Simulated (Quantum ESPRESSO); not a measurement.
# BaF2 (Frankdicksonite): zone-centre phonons, part 2 of 4

Aim: the zone-centre modes of BaF2 (Frankdicksonite).

Quantum ESPRESSO 7.5; DFT LDA, scalar-relativistic, plane waves, JTH PAW pseudopotentials.

So far. Step 2 (A first look): A gap of 6.4 eV opens on this mesh, so the crystal is taken as an insulator; the start stands at -4.1 GPa.

## Step 5: Zone-centre response

At q = 0 one unit cell holds all displacements; symmetry groups them into irreducible representations that are solved one by one. The response to a field gives ε∞ and the Born charges, which polar modes need.

The input, ph.in:

```
phonons
 &inputph
    prefix='x',
    outdir='./tmp',
    fildyn='g.dyn',
    tr2_ph=1.0d-18,
    epsil=.true.,
 /
0.000000000000 0.000000000000 0.000000000000
```

Launch:

```
> OMP_NUM_THREADS=1 mpirun -n 4 ph.x -nk 4 -in ph.in > ph.out
```

The program printed:

```text
[banners, grids, parts of the stress and lines that vanish by symmetry left out]
[banner, memory and clock lines left out]
Program PHONON v.7.5

     ./tmp/x.save/

     file Ba.upf: wavefunction(s)  5S 6S 5P 0P 5D 0D renormalized
     file F.upf: wavefunction(s)  0S 2P 0P renormalized

     IMPORTANT: XC functional enforced from input :
     Exchange-correlation= PW
                           (   1   4   0   0   0   0   0)
     Any further DFT definition will be discarded
     Please, verify this is what you really want

     G-vector sticks info

     Check: negative core charge=   -0.000001

     negative rho (up, down):  5.167E-02 0.000E+00
     Reading collected, re-writing distributed wavefunctions in ./tmp/

     Number and degeneracy of irreps per q-point
       N         xq(1)         xq(2)         xq(3)   N irreps
       1   0.000000000   0.000000000   0.000000000       3
        3   3   3

     Calculation of q =    0.0000000   0.0000000   0.0000000

     phonons

     bravais-lattice index     =            0
     lattice parameter (alat)  =       8.1229  a.u.
     unit-cell volume          =     378.9759 (a.u.)^3
     number of atoms/cell      =            3
     number of atomic types    =            2
     kinetic-energy cut-off    =      60.0000  Ry
     charge density cut-off    =     480.0000  Ry
     convergence threshold     =      1.0E-18
     beta                      =       0.7000
     number of iterations used =            4
     Exchange-correlation= PW
                           (   1   4   0   0   0   0   0)

     celldm(1)=    8.12286  celldm(2)=    0.00000  celldm(3)=    0.00000
     celldm(4)=    0.00000  celldm(5)=    0.00000  celldm(6)=    0.00000

     crystal axes: (cart. coord. in units of alat)
               a(1) = ( -0.7071  0.0000  0.7071 )
               a(2) = (  0.0000  0.7071  0.7071 )
               a(3) = ( -0.7071  0.7071  0.0000 )

     reciprocal axes: (cart. coord. in units 2 pi/alat)
               b(1) = ( -0.7071 -0.7071  0.7071 )
               b(2) = (  0.7071  0.7071  0.7071 )
               b(3) = ( -0.7071  0.7071 -0.7071 )

     Atoms inside the unit cell:

     Cartesian axes

     site n.  atom      mass           positions (alat units)
        1  Ba    137.3270   tau(    1) = (    0.00000    0.00000    0.00000  )
        2  F      18.9984   tau(    2) = (   -1.06066    1.06066    1.06066  )
        3  F      18.9984   tau(    3) = (   -0.35355    0.35355    0.35355  )

     Computing dynamical matrix for
                    q = (   0.0000000   0.0000000   0.0000000 )

     49 Sym.Ops. (with q -> -q+G )

     G cutoff =  802.2306  (  67337 G-vectors)     FFT grid: ( 60, 60, 60)
     G cutoff =  401.1153  (  23589 G-vectors)  smooth grid: ( 45, 45, 45)
     number of k points=    29
                       cart. coord. in units 2pi/alat
        k(    1) = (   0.0000000   0.0000000   0.0000000), wk =   0.0039062
        k(    2) = (  -0.0883883   0.0883883  -0.0883883), wk =   0.0312500
        k(    3) = (  -0.1767767   0.1767767  -0.1767767), wk =   0.0312500
        [... further k-points left out ...]

     PseudoPot. # 1 for Ba read from file:
     ./pseudo/Ba.upf
     Pseudo is Projector augmented-wave + core cor, Zval = 10.0
     Shape of augmentation charge: SINC**2
     Using radial grid of 1099 points,  6 beta functions with:
                l(1) =   0
                l(2) =   0
                l(3) =   1
                l(4) =   1
                l(5) =   2
                l(6) =   2
     Q(r) pseudized with 0 coefficients

     PseudoPot. # 2 for F  read from file:
     ./pseudo/F.upf
     Pseudo is Projector augmented-wave + core cor, Zval =  7.0
     Shape of augmentation charge: SINC**2
     Using radial grid of  953 points,  4 beta functions with:
                l(1) =   0
                l(2) =   0
                l(3) =   1
                l(4) =   1
     Q(r) pseudized with 0 coefficients

     Mode symmetry, O_h (m-3m)  point group:

     Electric field:
     Dielectric constant
     Born effective charges as d Force / d E

     Atomic displacements:
     There are    3 irreducible representations

     Representation     1      3 modes -  To be done

     Representation     2      3 modes -  To be done

     Representation     3      3 modes -  To be done

     Alpha used in Ewald sum =   2.8000

     negative rho (up, down):  5.167E-02 0.000E+00

     Electric Fields Calculation

      iter #   1   av.it.:   5.6
      thresh= 1.000E-02 alpha_mix =  0.700 |ddv_scf|^2 =  2.445E-08

      iter #   2   av.it.:  10.6
      thresh= 1.564E-05 alpha_mix =  0.700 |ddv_scf|^2 =  1.805E-09

      iter #   3   av.it.:  10.5
      thresh= 4.249E-06 alpha_mix =  0.700 |ddv_scf|^2 =  1.140E-11

      iter #   4   av.it.:  10.7
      thresh= 3.376E-07 alpha_mix =  0.700 |ddv_scf|^2 =  3.665E-13

      iter #   5   av.it.:  10.4
      thresh= 6.054E-08 alpha_mix =  0.700 |ddv_scf|^2 =  3.370E-15

      iter #   6   av.it.:  10.8
      thresh= 5.805E-09 alpha_mix =  0.700 |ddv_scf|^2 =  6.802E-18

      iter #   7   av.it.:  10.8
      thresh= 2.608E-10 alpha_mix =  0.700 |ddv_scf|^2 =  1.574E-19

     End of electric fields calculation

          Dielectric constant in cartesian axis

          (       2.441012388      -0.000000000      -0.000000000 )
          (      -0.000000000       2.441012388      -0.000000000 )
          (      -0.000000000      -0.000000000       2.441012388 )

          Effective charges (d Force / dE) in cartesian axis without acoustic sum rule applied (asr)

           atom    1  Ba    Mean Z*:        2.60399
      Ex  (        2.60399       -0.00000        0.00000 )
      Ey  (       -0.00000        2.60399       -0.00000 )
      Ez  (        0.00000       -0.00000        2.60399 )
           atom    2  F     Mean Z*:       -1.29730
      Ex  (       -1.29730        0.00000       -0.00000 )
      Ey  (        0.00000       -1.29730       -0.00000 )
      Ez  (       -0.00000       -0.00000       -1.29730 )
           atom    3  F     Mean Z*:       -1.29730
      Ex  (       -1.29730        0.00000        0.00000 )
      Ey  (        0.00000       -1.29730       -0.00000 )
      Ez  (        0.00000       -0.00000       -1.29730 )

          Effective charges Sum: Mean:        0.00939
              0.00939        0.00000        0.00000
             -0.00000        0.00939       -0.00000
              0.00000       -0.00000        0.00939

          Effective charges (d Force / dE) in cartesian axis with asr applied:
           atom    1  Ba    Mean Z*:        2.60086
      E*x (        2.60086       -0.00000        0.00000 )
      E*y (       -0.00000        2.60086       -0.00000 )
      E*z (        0.00000       -0.00000        2.60086 )
           atom    2  F     Mean Z*:       -1.30043
      E*x (       -1.30043        0.00000       -0.00000 )
      E*y (        0.00000       -1.30043        0.00000 )
      E*z (       -0.00000        0.00000       -1.30043 )
           atom    3  F     Mean Z*:       -1.30043
      E*x (       -1.30043        0.00000        0.00000 )
      E*y (        0.00000       -1.30043        0.00000 )
      E*z (        0.00000       -0.00000       -1.30043 )

     Representation #   1 modes #   1   2   3

     Self-consistent Calculation

      iter #   1   av.it.:   5.8
      thresh= 1.000E-02 alpha_mix =  0.700 |ddv_scf|^2 =  2.829E-07

      iter #   2   av.it.:  10.8
      thresh= 5.319E-05 alpha_mix =  0.700 |ddv_scf|^2 =  1.632E-09

      iter #   3   av.it.:  10.8
      thresh= 4.040E-06 alpha_mix =  0.700 |ddv_scf|^2 =  5.147E-12

      iter #   4   av.it.:  11.1
      thresh= 2.269E-07 alpha_mix =  0.700 |ddv_scf|^2 =  5.357E-14

      iter #   5   av.it.:  10.7
      thresh= 2.314E-08 alpha_mix =  0.700 |ddv_scf|^2 =  1.403E-16

      iter #   6   av.it.:  10.8
      thresh= 1.185E-09 alpha_mix =  0.700 |ddv_scf|^2 =  1.160E-18

      iter #   7   av.it.:  10.8
      thresh= 1.077E-10 alpha_mix =  0.700 |ddv_scf|^2 =  1.830E-20

     End of self-consistent calculation

     Convergence has been achieved

     Representation #   2 modes #   4   5   6

     Self-consistent Calculation

[...]
End of self-consistent calculation

     Convergence has been achieved

     Representation #   3 modes #   7   8   9

     Self-consistent Calculation

      iter #   1   av.it.:   5.1
      thresh= 1.000E-02 alpha_mix =  0.700 |ddv_scf|^2 =  7.011E-08

      iter #   2   av.it.:  10.8
      thresh= 2.648E-05 alpha_mix =  0.700 |ddv_scf|^2 =  4.175E-09

      iter #   3   av.it.:  10.8
      thresh= 6.462E-06 alpha_mix =  0.700 |ddv_scf|^2 =  4.040E-11

      iter #   4   av.it.:  10.9
      thresh= 6.356E-07 alpha_mix =  0.700 |ddv_scf|^2 =  3.838E-13

      iter #   5   av.it.:  11.0
      thresh= 6.195E-08 alpha_mix =  0.700 |ddv_scf|^2 =  1.775E-15

      iter #   6   av.it.:  10.9
      thresh= 4.213E-09 alpha_mix =  0.700 |ddv_scf|^2 =  1.800E-17

      iter #   7   av.it.:  10.9
      thresh= 4.243E-10 alpha_mix =  0.700 |ddv_scf|^2 =  2.183E-19

     End of self-consistent calculation

     Convergence has been achieved

     Number of q in the star =    1
     List of q in the star:
          1   0.000000000   0.000000000   0.000000000

          Dielectric constant in cartesian axis

          (       2.441012388      -0.000000000      -0.000000000 )
          (      -0.000000000       2.441012388      -0.000000000 )
          (      -0.000000000      -0.000000000       2.441012388 )

          Effective charges (d Force / dE) in cartesian axis without acoustic sum rule applied (asr)

           atom    1  Ba    Mean Z*:        2.60399
      Ex  (        2.60399       -0.00000        0.00000 )
      Ey  (       -0.00000        2.60399       -0.00000 )
      Ez  (        0.00000       -0.00000        2.60399 )
           atom    2  F     Mean Z*:       -1.29730
      Ex  (       -1.29730        0.00000       -0.00000 )
      Ey  (        0.00000       -1.29730       -0.00000 )
      Ez  (       -0.00000       -0.00000       -1.29730 )
           atom    3  F     Mean Z*:       -1.29730
      Ex  (       -1.29730        0.00000        0.00000 )
      Ey  (        0.00000       -1.29730       -0.00000 )
      Ez  (        0.00000       -0.00000       -1.29730 )

          Effective charges Sum: Mean:        0.00939
              0.00939        0.00000        0.00000
             -0.00000        0.00939       -0.00000
              0.00000       -0.00000        0.00939

          Effective charges (d Force / dE) in cartesian axis with asr applied:
           atom    1  Ba    Mean Z*:        2.60086
      E*x (        2.60086       -0.00000        0.00000 )
      E*y (       -0.00000        2.60086       -0.00000 )
      E*z (        0.00000       -0.00000        2.60086 )
           atom    2  F     Mean Z*:       -1.30043
      E*x (       -1.30043        0.00000       -0.00000 )
      E*y (        0.00000       -1.30043        0.00000 )
      E*z (       -0.00000        0.00000       -1.30043 )
           atom    3  F     Mean Z*:       -1.30043
      E*x (       -1.30043        0.00000        0.00000 )
      E*y (        0.00000       -1.30043        0.00000 )
      E*z (        0.00000       -0.00000       -1.30043 )

     Diagonalizing the dynamical matrix

     q = (    0.000000000   0.000000000   0.000000000 )

 **************************************************************************
     freq (    1) =       0.010517 [THz] =       0.350803 [cm-1]
     freq (    2) =       0.010517 [THz] =       0.350803 [cm-1]
     freq (    3) =       0.010517 [THz] =       0.350803 [cm-1]
     freq (    4) =       6.122901 [THz] =     204.238000 [cm-1]
     freq (    5) =       6.122901 [THz] =     204.238000 [cm-1]
     freq (    6) =       6.122901 [THz] =     204.238000 [cm-1]
     freq (    7) =       7.788712 [THz] =     259.803459 [cm-1]
     freq (    8) =       7.788712 [THz] =     259.803459 [cm-1]
     freq (    9) =       7.788712 [THz] =     259.803459 [cm-1]
 **************************************************************************

     Mode symmetry, O_h (m-3m)  point group:

     freq (   1-   3) =          0.4  [cm-1]   --> T_1u G_15  G_4- I
     freq (   4-   6) =        204.2  [cm-1]   --> T_1u G_15  G_4- I
     freq (   7-   9) =        259.8  [cm-1]   --> T_2g G_25' G_5+ R
```

Elapsed: 3.4 min, on 4 MPI ranks of Intel Xeon Platinum 8488C (Sapphire Rapids), shared host.

This step gave:

| Item | Value |
| --- | --- |
| miss of the charge sum rule | 0.009390 e |
| largest acoustic frequency at the zone centre before the sum rule | 0.35 cm⁻¹ |
| highest optical zone-centre mode (no LO-TO term) | 259.8 cm⁻¹ |
| lowest optical zone-centre mode | 204.2 cm⁻¹ |
| mean high-frequency dielectric constant | 2.441 |
| largest Born charge in size (third of the trace) | 2.604 e |

Born charge (rows field, columns displacement), before the sum rule (e), principal values of the symmetric part by kind of site:

| atom | atoms with these values | low | middle | high | mean |
| --- | --- | --- | --- | --- | --- |
| Ba1 | 1 | 2.60 | 2.60 | 2.60 | 2.60 |
| F2 | 2 | -1.30 | -1.30 | -1.30 | -1.30 |

In full for Ba1:

```
2.60 0.00 0.00
0.00 2.60 0.00
0.00 0.00 2.60
```

High-frequency dielectric tensor:

```
2.44 0.00 0.00
0.00 2.44 0.00
0.00 0.00 2.44
```

The acoustic modes at Γ come out as far as 0.3 cm⁻¹ from zero, where they should vanish, a small numerical error; the Born charges miss their sum rule by 0.0094 e, which is good.

## Step 6: Modes with the sum rule

A rigid shift of the crystal must cost nothing, but grids and finite bases break this; the acoustic sum rule is imposed before the matrix is diagonalised again. With Born charges the intensities follow, and the static dielectric tensor.

The input, dynmat.in:

```
 &input
    fildyn='g.dyn',
    asr='simple',
    fileig='dynmat.eig',
    lperm=.true.,
 /
```

Launch:

```
> dynmat.x -in dynmat.in > dynmat.out
```

The program printed:

```text
[banner, memory and clock lines left out]
Program DYNMAT v.7.5

     Reading Dynamical Matrix from file g.dyn
     ...Force constants read
     ...epsilon and Z* read
     A direction for q was not specified:TO-LO splitting will be absent

     Polarizability (A^3 units)
     multiply by 0.675522 for Clausius-Mossotti correction
         6.439806   -0.000000   -0.000000
        -0.000000    6.439806   -0.000000
        -0.000000   -0.000000    6.439806

     IR activities are in (D/A)^2/amu units

# mode   [cm-1]    [THz]      IR
    1     -0.00   -0.0000    0.0000
    2     -0.00   -0.0000    0.0000
    3      0.00    0.0000    0.0000
    4    204.24    6.1231    5.2437
    5    204.24    6.1231    5.2437
    6    204.24    6.1231    5.2437
    7    259.81    7.7889    0.0000
    8    259.81    7.7889    0.0000
    9    259.81    7.7889    0.0000

Electronic dielectric permittivity tensor (relative, adimensional)
         2.441012   -0.000000   -0.000000
        -0.000000    2.441012   -0.000000
        -0.000000   -0.000000    2.441012

 ... with zone-center polar mode contributions
         7.215028    0.000000    0.000000
        -0.000000    7.215028    0.000000
         0.000000    0.000000    7.215028

[end of the log left out, with the tail of the file of modes that dynmat.x writes under the same name]
```

Run time: 0.78 s. Hardware: 1 thread.

This step gave:

```
mean static dielectric constant : 7.215
```

Unit eigenvectors of the mass-weighted matrix after the sum rule; no LO-TO term. Modes at Γ, with each element's share of the kinetic energy:

| mode | frequency (cm⁻¹) | symmetry | Ba % | F % |
| --- | --- | --- | --- | --- |
| 1 | 0.0 | acoustic | 78 | 22 |
| 2 | 0.0 | acoustic | 78 | 22 |
| 3 | 0.0 | acoustic | 78 | 22 |
| 4 | 204.2 | T1u | 22 | 78 |
| 5 | 204.2 | T1u | 22 | 78 |
| 6 | 204.2 | T1u | 22 | 78 |
| 7 | 259.8 | T2g | 0 | 100 |
| 8 | 259.8 | T2g | 0 | 100 |
| 9 | 259.8 | T2g | 0 | 100 |

Displacements in mode 5 (204.2 cm⁻¹), the largest set to 1:
```
Ba1 -0.28 -0.05  0.09
F2   1.00  0.20 -0.33
F3   1.00  0.20 -0.33
```

Displacements in mode 7 (259.8 cm⁻¹), the largest set to 1:
```
Ba1  0.00  0.00  0.00
F2   0.00  0.00  1.00
F3   0.00  0.00 -1.00
```

Degenerate modes summed, no LO-TO term. Infrared lines, with heights relative to the strongest:

| position (cm⁻¹) | lines merged | label | IR intensity, relative |
| --- | --- | --- | --- |
| 204 | 3 | T1u | 100 |
| 260 | 3 | T2g | 0.0 |

Static dielectric tensor (ions relaxed, fixed cell):

```
7.21 0.00 0.00
0.00 7.21 0.00
0.00 0.00 7.21
```

The rule moves no optical mode by more than 0.1 cm⁻¹.

## Step 7: Modes along a direction of q (1 0 0)

A longitudinal polar mode sets up a macroscopic field that stiffens it; the term hangs on the direction from which q goes to zero.

The input, dynmat.in:

```
 &input
    fildyn='g.dyn',
    asr='simple',
    fileig='dynmat.eig',
    q(1)=1.0,
    q(2)=0.0,
    q(3)=0.0,
 /
```

Launch:

```
> dynmat.x -in dynmat.in > dynmat.out
```

The program printed:

```text
[banner, memory and clock lines left out]
Program DYNMAT v.7.5

     Reading Dynamical Matrix from file g.dyn
     ...Force constants read
     ...epsilon and Z* read

     Polarizability (A^3 units)
     multiply by 0.675522 for Clausius-Mossotti correction
         6.439806   -0.000000   -0.000000
        -0.000000    6.439806   -0.000000
        -0.000000   -0.000000    6.439806

     IR activities are in (D/A)^2/amu units

# mode   [cm-1]    [THz]      IR
    1     -0.00   -0.0000    0.0000
    2      0.00    0.0000    0.0000
    3      0.00    0.0000    0.0000
    4    204.24    6.1231    5.2437
    5    204.24    6.1231    5.2437
    6    259.81    7.7889    0.0000
    7    259.81    7.7889    0.0000
    8    259.81    7.7889    0.0000
    9    351.14   10.5269    5.2437

[end of the log left out, with the tail of the file of modes that dynmat.x writes under the same name]
```

Wall time 0.77 s (1 thread).

Read from the output:

| Item | Value |
| --- | --- |
| highest mode moved by the LO-TO term | 351.1 cm⁻¹ |

Zone-centre frequencies as printed; negative means imaginary. Modes:

| mode | frequency (cm⁻¹) |
| --- | --- |
| 1 | 0 |
| 2 | 0 |
| 3 | 0 |
| 4 | 204.2 |
| 5 | 204.2 |
| 6 | 259.8 |
| 7 | 259.8 |
| 8 | 259.8 |
| 9 | 351.1 |

The field moves one mode, from 204 to 351 cm⁻¹; the others stay.

## Step 8: Self-consistent run for the response, volume × 0.94

Bonds stiffen under compression, so frequencies follow the volume; the atoms are not relaxed anew.

The input, scf.in:

```
 &control
    calculation='scf',
    prefix='x',
    outdir='./tmp',
    pseudo_dir='./pseudo',
    tprnfor=.true.,
    tstress=.true.,
 /
 &system
    ibrav=0,
    nat=3,
    ntyp=2,
    ecutwfc=60.0,
    ecutrho=480.0,
    occupations='fixed',
    nbnd=14,
 /
 &electrons
    conv_thr=1.0d-12,
    mixing_beta=0.7,
    electron_maxstep=100,
 /
ATOMIC_SPECIES
 Ba    137.3270  Ba.upf
 F      18.9984  F.upf
CELL_PARAMETERS angstrom
    -2.977402884    0.000000000    2.977402884
     0.000000000    2.977402884    2.977402884
    -2.977402884    2.977402884    0.000000000
ATOMIC_POSITIONS crystal
 Ba     0.000000000   0.000000000   0.000000000
 F      0.750000000   0.750000000   0.750000000
 F      0.250000000   0.250000000   0.250000000
K_POINTS automatic
 8 8 8 0 0 0
```

Launch:

```
> OMP_NUM_THREADS=1 mpirun -n 4 pw.x -nk 4 -in scf.in > scf.out
```

The program printed:

```text
[banners, grids, parts of the stress and lines that vanish by symmetry left out]
[banner, memory and clock lines left out]
Program PWSCF v.7.5

[...]
kinetic-energy cutoff     =      60.0000  Ry
     charge density cutoff     =     480.0000  Ry
     scf convergence threshold =      1.0E-12
[...]
Exchange-correlation= SLA PW NOGX NOGC
                           (   1   4   0   0   0   0   0)
[...]
48 Sym. Ops., with inversion, found
[...]
number of k points=    29
[...]
End of self-consistent calculation
[...]
highest occupied, lowest unoccupied level (ev):     4.0941   10.9657
!    total energy              =    -540.63791964 Ry
[...]
convergence has been achieved in  14 iterations
[...]
atom    1 type  1   force =    -0.00000000   -0.00000000    0.00000000
     atom    2 type  2   force =     0.00000000    0.00000000    0.00000000
     atom    3 type  2   force =     0.00000000    0.00000000    0.00000000
     Total force =     0.000000     Total SCF correction =     0.000000
[...]
total   stress  (Ry/bohr**3)                   (kbar)     P=       46.02
[...]
XML data file, charge density, pseudopotentials, collected wavefunctions
```

It took 12 s on 4 MPI ranks; 47 s of CPU time.

Read from the output:

```
volume per atom   : 17.60 Å³
pressure          : 4.602 GPa
gap on the k-mesh : 6.872 eV
```

[end of part 2 of 4]

[Host names and launcher messages were left out of these logs when they were recorded.]

[Logs are printed without paths, hosts, clocks, repeated set-up lines and the standing remarks that a program may print on its own settings, such as how far it seeks lower states.]

[Hosts, paths, dates, database ids (printed as entryN), source tags and the programs' standing remarks are cut or masked in the printed files.]
